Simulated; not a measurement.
**Ru_Al in Al2O3 (R-3c), charge +2**

One charge state (+2) of a substitutional impurity in Al2O3 (R-3c), run in a cell of 80 host atoms with 1 Al taken out and 1 Ru put in.

Program: an electronic-structure code. Level of theory: plane-wave PAW DFT, PBEsol; relaxation and single points of a defect supercell at fixed charge in a uniform background. Results are calculated unless marked as measured.

## Step 1: The structure

The cell holds 80 atoms: 31 Al, 1 Ru and 48 O. Its edges and angles: a = 10.278 Å, b = 10.278 Å, c = 10.278 Å, α = 55.3°, β = 55.3°, γ = 55.3°. It derives from Al2O3 (space group R-3c). Nearest the centre at fractional (0.426, 0.426, 0.426): Ru2 at 0.00 Å, O49 at 1.86 Å, O20 at 1.86 Å, O26 at 1.86 Å, O47 at 1.97 Å, O25 at 1.97 Å, O18 at 1.97 Å, Al1 at 2.66 Å. The cell carries charge +2.

The host's dielectric constants go in as inputs: (3.29, 3.29, 3.26) for the electrons alone, (9.66, 9.66, 11.75) with the ions, from a response run on this crystal (DFPT, PBEsol) at that run's own cell.

The cell's shortest repeat is 9.5 Å.

The total moment is held at 1 μB.

## Step 2: Relaxing the atoms, PBEsol

Random displacements of about 0.05 Å break the site symmetry at the start, so that the relaxation can reach a distorted minimum if there is one. Forces are taken at one point at (¼, ¼, ¼). The cell holds 2 electrons fewer than the neutral one, with a uniform background that keeps it neutral on the whole. The electron count is odd, so at least one spin is unpaired; this run locks the moment at 1 μB.

qp2_M1.relax/input.yaml reads:

```yaml
crystal:
  lattice:
    - [4.77330533, 2.75586912, 8.67524507]
    - [-4.77330533, 2.75586912, 8.67524507]
    - [0.0, -5.51173823, 8.67524507]
  atoms:
    - { symbol: Al, position: [0.3239766, 0.3239766, 0.3239766] }
    - { symbol: Ru, position: [0.4260234, 0.4260234, 0.4260234], spin: 1.0 }
    - { symbol: Al, position: [0.0739766, 0.0739766, 0.0739766] }
    - { symbol: Al, position: [0.1760234, 0.1760234, 0.1760234] }
    - { symbol: O, position: [0.22208415, 0.02791585, 0.375] }
    - { symbol: O, position: [0.47208415, 0.125, 0.27791585] }
    - { symbol: O, position: [0.02791585, 0.375, 0.22208415] }
    - { symbol: O, position: [0.375, 0.22208415, 0.02791585] }
    - { symbol: O, position: [0.125, 0.27791585, 0.47208415] }
    - { symbol: O, position: [0.27791585, 0.47208415, 0.125] }
    - { symbol: Al, position: [0.3239766, 0.3239766, 0.8239766] }
    - { symbol: Al, position: [0.4260234, 0.4260234, 0.9260234] }
    - { symbol: Al, position: [0.0739766, 0.0739766, 0.5739766] }
    - { symbol: Al, position: [0.1760234, 0.1760234, 0.6760234] }
    - { symbol: O, position: [0.22208415, 0.02791585, 0.875] }
    - { symbol: O, position: [0.47208415, 0.125, 0.77791585] }
    - { symbol: O, position: [0.02791585, 0.375, 0.72208415] }
    - { symbol: O, position: [0.375, 0.22208415, 0.52791585] }
    - { symbol: O, position: [0.125, 0.27791585, 0.97208415] }
    - { symbol: O, position: [0.27791585, 0.47208415, 0.625] }
    - { symbol: Al, position: [0.3239766, 0.8239766, 0.3239766] }
    - { symbol: Al, position: [0.4260234, 0.9260234, 0.4260234] }
    - { symbol: Al, position: [0.0739766, 0.5739766, 0.0739766] }
    - { symbol: Al, position: [0.1760234, 0.6760234, 0.1760234] }
    - { symbol: O, position: [0.22208415, 0.52791585, 0.375] }
    - { symbol: O, position: [0.47208415, 0.625, 0.27791585] }
    - { symbol: O, position: [0.02791585, 0.875, 0.22208415] }
    - { symbol: O, position: [0.375, 0.72208415, 0.02791585] }
    - { symbol: O, position: [0.125, 0.77791585, 0.47208415] }
    - { symbol: O, position: [0.27791585, 0.97208415, 0.125] }
    - { symbol: Al, position: [0.3239766, 0.8239766, 0.8239766] }
    - { symbol: Al, position: [0.4260234, 0.9260234, 0.9260234] }
    - { symbol: Al, position: [0.0739766, 0.5739766, 0.5739766] }
    - { symbol: Al, position: [0.1760234, 0.6760234, 0.6760234] }
    - { symbol: O, position: [0.22208415, 0.52791585, 0.875] }
    - { symbol: O, position: [0.47208415, 0.625, 0.77791585] }
    - { symbol: O, position: [0.02791585, 0.875, 0.72208415] }
    - { symbol: O, position: [0.375, 0.72208415, 0.52791585] }
    - { symbol: O, position: [0.125, 0.77791585, 0.97208415] }
    - { symbol: O, position: [0.27791585, 0.97208415, 0.625] }
    - { symbol: Al, position: [0.8239766, 0.3239766, 0.3239766] }
    - { symbol: Al, position: [0.9260234, 0.4260234, 0.4260234] }
    - { symbol: Al, position: [0.5739766, 0.0739766, 0.0739766] }
    - { symbol: Al, position: [0.6760234, 0.1760234, 0.1760234] }
    - { symbol: O, position: [0.72208415, 0.02791585, 0.375] }
    - { symbol: O, position: [0.97208415, 0.125, 0.27791585] }
    - { symbol: O, position: [0.52791585, 0.375, 0.22208415] }
    - { symbol: O, position: [0.875, 0.22208415, 0.02791585] }
    - { symbol: O, position: [0.625, 0.27791585, 0.47208415] }
    - { symbol: O, position: [0.77791585, 0.47208415, 0.125] }
    - { symbol: Al, position: [0.8239766, 0.3239766, 0.8239766] }
    - { symbol: Al, position: [0.9260234, 0.4260234, 0.9260234] }
    - { symbol: Al, position: [0.5739766, 0.0739766, 0.5739766] }
    - { symbol: Al, position: [0.6760234, 0.1760234, 0.6760234] }
    - { symbol: O, position: [0.72208415, 0.02791585, 0.875] }
    - { symbol: O, position: [0.97208415, 0.125, 0.77791585] }
    - { symbol: O, position: [0.52791585, 0.375, 0.72208415] }
    - { symbol: O, position: [0.875, 0.22208415, 0.52791585] }
    - { symbol: O, position: [0.625, 0.27791585, 0.97208415] }
    - { symbol: O, position: [0.77791585, 0.47208415, 0.625] }
    - { symbol: Al, position: [0.8239766, 0.8239766, 0.3239766] }
    - { symbol: Al, position: [0.9260234, 0.9260234, 0.4260234] }
    - { symbol: Al, position: [0.5739766, 0.5739766, 0.0739766] }
    - { symbol: Al, position: [0.6760234, 0.6760234, 0.1760234] }
    - { symbol: O, position: [0.72208415, 0.52791585, 0.375] }
    - { symbol: O, position: [0.97208415, 0.625, 0.27791585] }
    - { symbol: O, position: [0.52791585, 0.875, 0.22208415] }
    - { symbol: O, position: [0.875, 0.72208415, 0.02791585] }
    - { symbol: O, position: [0.625, 0.77791585, 0.47208415] }
    - { symbol: O, position: [0.77791585, 0.97208415, 0.125] }
    - { symbol: Al, position: [0.8239766, 0.8239766, 0.8239766] }
    - { symbol: Al, position: [0.9260234, 0.9260234, 0.9260234] }
    - { symbol: Al, position: [0.5739766, 0.5739766, 0.5739766] }
    - { symbol: Al, position: [0.6760234, 0.6760234, 0.6760234] }
    - { symbol: O, position: [0.72208415, 0.52791585, 0.875] }
    - { symbol: O, position: [0.97208415, 0.625, 0.77791585] }
    - { symbol: O, position: [0.52791585, 0.875, 0.72208415] }
    - { symbol: O, position: [0.875, 0.72208415, 0.52791585] }
    - { symbol: O, position: [0.625, 0.77791585, 0.97208415] }
    - { symbol: O, position: [0.77791585, 0.97208415, 0.625] }
  host:
    repeats: [2, 2, 2]
    atoms:
      - { symbol: Al, position: [0.6479532, 0.6479532, 0.6479532] }
      - { symbol: Al, position: [0.8520468, 0.8520468, 0.8520468] }
      # ... 8 more atoms of the perfect host
total_charge: 2
basis:
  ecutwfc: 420
  xc_grid: 2
hamiltonian:
  xc: pbesol
  pseudopotentials: { kind: paw, paw: { folder: soft_1 }, xc_functional: pbe }
kpoints:
  mp_grid: { grid: [1, 1, 1], shift: [0.25, 0.25, 0.25] }
magnetization:
  spin_polarized: true
  initial_magnetization: 1
  spin_locking: { lock_magnetization: hard }
scf:
  occupations: { method: fixed }
  max_iter: 60
output:
  forces: true
  charged_corrections:
    epsilon: [3.29, 3.29, 3.26]
    static_epsilon: [9.66, 9.66, 11.75]
    defect_position: [0.426023, 0.426023, 0.426023]
relax:
  f_tol: 0.02
  max_steps: 80
  random_displacement: { amplitude: 0.05, seed: 9183 }
checkpoint:
  write: "../qp2_M1.relax.run"
  compress: false
  write_wavefunctions: true
  write_every: 100000
```

Launch:

```bash
$ dft run input.yaml --threads 4 --pin off --max-ram 15073MiB --backend cpu --events-out ev --progress --plain --runs-dir out
```

Numbers of over 12 decimals in the logs are rounded to 6 here.

What it wrote:

```text
[... repeated set-up lines and file paths are left out, and long positions are rounded to six places ...]
Engine: dft, aarch64-unknown-linux-gnu
Pseudopotentials: kind: paw
Pseudopotential: Al, paw, valence charge 3, recommended cutoff 420 eV (normal), soft_1/Al.paw
Pseudopotential: Ru, paw, valence charge 16, recommended cutoff 420 eV (normal), soft_1/Ru.paw
Pseudopotential: O, paw, valence charge 6, recommended cutoff 420 eV (normal), soft_1/O.paw
Functional definition: PBEsol
  exchange = pbesol_x
  correlation = pbesol_c
Crystal: 80 atoms, lattice volume = 684.717 Å³
Basis set: ecut = 420 eV, 13355 PW (Γ), exchange–correlation on 144×144×144 points (8 copies of the dense FFT grid, shifted against one another)
Bands: 278, of which v1, the nominal top of the filled ones, is band 198 counted from 1 (197 counted from 0)
Symmetry: 1 space group operations
k-points: 1
Non-local potential: Al, projectors of the file, l = 0: 2, l = 1: 2, l = 2: 1
Non-local potential: Ru, projectors of the file, l = 0: 3, l = 1: 2, l = 2: 2, l = 3: 1
Non-local potential: O, projectors of the file, l = 0: 2, l = 1: 2, l = 2: 1
PAW form: soft (Blöchl's): semilocal exchange-correlation on the pseudo side does not see the compensation charge
PAW frozen core: Al, regenerated for the run's functional, and the local potential with it (the file was generated under x = pbe(κ = 0.804, μ = 0.219515), c = pbe(β = 0.066725))
PAW frozen core: Ru, regenerated for the run's functional, and the local potential with it (the file was generated under x = pbe(κ = 0.804, μ = 0.219515), c = pbe(β = 0.066725))
PAW frozen core: O, regenerated for the run's functional, and the local potential with it (the file was generated under x = pbe(κ = 0.804, μ = 0.219515), c = pbe(β = 0.066725))
PAW one-centre angular grid: Al, 110 points (default); XC on 64 Gauss nodes
PAW one-centre angular grid: Ru, 590 points (default); XC on 64 Gauss nodes
PAW one-centre angular grid: O, 110 points (default); XC on 64 Gauss nodes
Initial density: superposition of atomic densities (chi_scale 0.1, normalization cell, long waves kept (reshape's long-wave potential 0.28 eV rms))
Starting moments: Σ|m| = 1 μB on 1 of 80 sites
Initial wavefunctions: pseudopotential atomic-orbital guess
Functional: x = pbesol(κ = 0.804, μ = 0.123457), c = pbesol(β = 0.046)
SCF iter   1: F=—  HF=-49160.884760 eV  |F-HF|=—  |Δ(HF+E_count)|=         —  Δρ=6.42e-2 (↑6.42e-2 ↓6.36e-2)  dr2=1.04e2  dr2_m=2.48e-1  M=1.000 μB ∫|m|=1.073 μB  β_m=0.30  ethr=3.10e-3  ⟨swp⟩=5.0  Hψ=1673  notcnv=0  defer=154
preconditioner: auto → Resta (q_TF=auto, 2.489 Å⁻¹)  ε∞=3.4  [insulator: Δε(μ)=0.050 eV  Ē_g=18.023 eV  n_scr=174 (ndim 8)  ℏωp=27.9 eV  f_vac=0.000  ε∞_Penn≈3.4]
spin=Collinear: Resta preconditioning applied to the charge; magnetization (m = ρ↑ − ρ↓) channel mixes plain (no charge-response kernel on spin).
[...]
SCF iter   8: F=—  HF=-49131.700294 eV  |F-HF|=—  |Δ(HF+E_count)|=   7.16e-3  Δρ=1.14e-3 (↑9.26e-4 ↓1.14e-3)  dr2=9.33e-3  dr2_m=3.72e-3  M=1.000 μB ∫|m|=1.868 μB  β_m=0.66  ethr=1.78e-5  ⟨swp⟩=2.0  Hψ=799  notcnv=0  defer=157
SCF iter   9: F=—  HF=-49131.702359 eV  |F-HF|=—  |Δ(HF+E_count)|=   2.06e-3  Δρ=8.29e-4 (↑6.68e-4 ↓8.29e-4)  dr2=6.02e-3  dr2_m=1.68e-3  M=1.000 μB ∫|m|=1.877 μB  β_m=0.68  ethr=2.36e-6  ⟨swp⟩=2.0  Hψ=877  notcnv=0  defer=157
SCF iter  10: F=—  HF=-49131.704036 eV  |F-HF|=—  |Δ(HF+E_count)|=   1.68e-3  Δρ=7.81e-4 (↑7.81e-4 ↓4.08e-4)  dr2=1.23e-2  dr2_m=1.09e-3  M=1.000 μB ∫|m|=1.862 μB  β_m=0.72  ethr=1.52e-6  ⟨swp⟩=2.0  Hψ=802  notcnv=0  defer=157
[...]
SCF iter  51: F=-49131.733679 eV  HF=-49131.733665 eV  |F-HF|=1.45e-5  |Δ(HF+E_count)|=   5.90e-5  Δρ=1.25e-4 (↑7.26e-5 ↓1.25e-4)  dr2=2.19e-5  dr2_m=5.73e-5  M=1.000 μB ∫|m|=1.907 μB  β_m=0.74  ethr=2.64e-9  ⟨swp⟩=3.0  Hψ=1191  notcnv=0  defer=157
SCF iter  52: F=-49131.733869 eV  HF=-49131.733846 eV  |F-HF|=2.27e-5  |Δ(HF+E_count)|=   1.82e-4  Δρ=1.09e-4 (↑8.89e-5 ↓1.09e-4)  dr2=1.25e-5  dr2_m=5.98e-5  M=1.000 μB ∫|m|=1.904 μB  β_m=0.87  ethr=2.64e-9  ⟨swp⟩=3.0  Hψ=1277  notcnv=0  defer=157
SCF iter  53: F=-49131.734240 eV  HF=-49131.734211 eV  |F-HF|=2.93e-5  |Δ(HF+E_count)|=   3.65e-4  Δρ=1.14e-4 (↑9.59e-5 ↓1.14e-4)  dr2=1.02e-5  dr2_m=6.66e-5  M=1.000 μB ∫|m|=1.897 μB  β_m=0.94  ethr=2.53e-9  ⟨swp⟩=5.0  Hψ=2043  notcnv=0
SCF iter  54: F=-49131.734609 eV  HF=-49131.734896 eV  |F-HF|=2.86e-4  |Δ(HF+E_count)|=   6.84e-4  Δρ=1.83e-4 (↑1.83e-4 ↓1.83e-4)  dr2=4.00e-4  dr2_m=1.44e-4  M=1.000 μB ∫|m|=1.886 μB  β_m=0.97  ethr=2.53e-9  ⟨swp⟩=5.0  Hψ=2093  notcnv=0
SCF iter  55: F=-49131.735408 eV  HF=-49131.735572 eV  |F-HF|=1.64e-4  |Δ(HF+E_count)|=   6.77e-4  Δρ=4.24e-4 (↑3.01e-4 ↓4.24e-4)  dr2=6.58e-4  dr2_m=7.01e-4  M=1.000 μB ∫|m|=1.899 μB  β_m=0.98  ethr=2.59e-9  ⟨swp⟩=4.0  Hψ=1489  notcnv=0  defer=157
SCF iter  56: F=-49130.735350 eV  HF=-49131.752624 eV  |F-HF|=1.02e0  |Δ(HF+E_count)|=   1.71e-2  Δρ=7.93e-3 (↑7.93e-3 ↓1.43e-3)  dr2=1.11e0  dr2_m=8.58e-2  M=1.000 μB ∫|m|=2.346 μB  β_m=0.98  ethr=2.59e-9  ⟨swp⟩=4.0  Hψ=1541  notcnv=0  defer=157  recentre
SCF iter  57: F=-49131.724661 eV  HF=-49131.736006 eV  |F-HF|=1.13e-2  |Δ(HF+E_count)|=   1.66e-2  Δρ=8.03e-4 (↑8.03e-4 ↓5.01e-4)  dr2=1.27e-2  dr2_m=1.24e-3  M=1.000 μB ∫|m|=1.880 μB  β_m=0.98  ethr=2.59e-9  ⟨swp⟩=4.0  Hψ=1541  notcnv=0  defer=157  recentre
SCF iter  58: F=-49131.735287 eV  HF=-49131.736251 eV  |F-HF|=9.64e-4  |Δ(HF+E_count)|=   2.46e-4  Δρ=2.84e-4 (↑2.64e-4 ↓2.84e-4)  dr2=1.22e-3  dr2_m=2.64e-4  M=1.000 μB ∫|m|=1.916 μB  β_m=0.99  ethr=2.59e-9  ⟨swp⟩=1.0  Hψ=1847  notcnv=0
SCF iter  59: F=-49131.734721 eV  HF=-49131.737577 eV  |F-HF|=2.86e-3  |Δ(HF+E_count)|=   1.33e-3  Δρ=4.58e-4 (↑4.58e-4 ↓3.44e-4)  dr2=3.33e-3  dr2_m=2.98e-4  M=1.000 μB ∫|m|=1.939 μB  β_m=0.67  ethr=2.59e-9  ⟨swp⟩=1.0  Hψ=2054  notcnv=0  recentre
SCF iter  60: F=-49131.725867 eV  HF=-49131.738190 eV  |F-HF|=1.23e-2  |Δ(HF+E_count)|=   6.12e-4  Δρ=8.09e-4 (↑8.09e-4 ↓5.60e-4)  dr2=1.38e-2  dr2_m=1.15e-3  M=1.000 μB ∫|m|=1.971 μB  β_m=0.21  ethr=2.59e-9  ⟨swp⟩=1.0  Hψ=1982  notcnv=0  recentre
Error: did not converge after 60 iterations: dr2 = 1.38e-2 (threshold 1.00e-5), under the density mixer `msr1`, which `scf.mixing.algorithm: auto` chose by the deck's other keys (a typed `msr1` with `scf.mixing.negative_modes: turned` turns such directions [...]
```

Run time: 1.8 min. Hardware: 4 threads of Arm Neoverse V2, shared host; peak memory 2 GiB.

Reading the cycles: dr2 is the Hartree energy of the density residual (eV), the measure of convergence; HF is the Harris–Foulkes estimate of the energy, which meets the free energy F at convergence.

Residual by cycle:

cycle, log10 residual and a bar from the least value:
```
        1        2.0 ##############################
        6        0.0 ####################
       12       -2.9 #####
       17       -3.9 
       22       -2.8 ######
       28       -1.7 ###########
       33       -2.7 ######
       39       -2.0 ##########
       44       -3.4 ###
       49       -3.3 ###
       55       -3.2 ####
       60       -1.9 ##########
```

No converged result was reached; the numbers in the log don't describe the system.

After 60 cycles the residual stands at 0.014, against 0.014 at cycle 31 and a least value of 1.0e-5. The cap of 60 cycles in the input ended the loop.

The program's message: “Error: did not converge after 60 iterations: dr2 = 1.38e-2 (threshold 1.00e-5), under the density mixer `msr1`, which `scf.mixing.algorithm: auto` chose by the deck's other keys (a typed `msr1` with ` …”

(Continued in part 2 of 3.)

[Logs are printed without paths, hosts, clocks, repeated set-up lines and the standing remarks that a program may print on its own settings, such as how far it seeks lower states.]

[Hosts, paths, dates, database ids (printed as entryN), source tags and the programs' standing remarks are cut or masked in the printed files.]

[A defect's name tells the site on which it was built; relaxed atoms can leave that site.]

[For some hosts the program warned that the k-mesh of the response run may be too coarse for force constants and the static dielectric constant; such warnings are not shown here.]
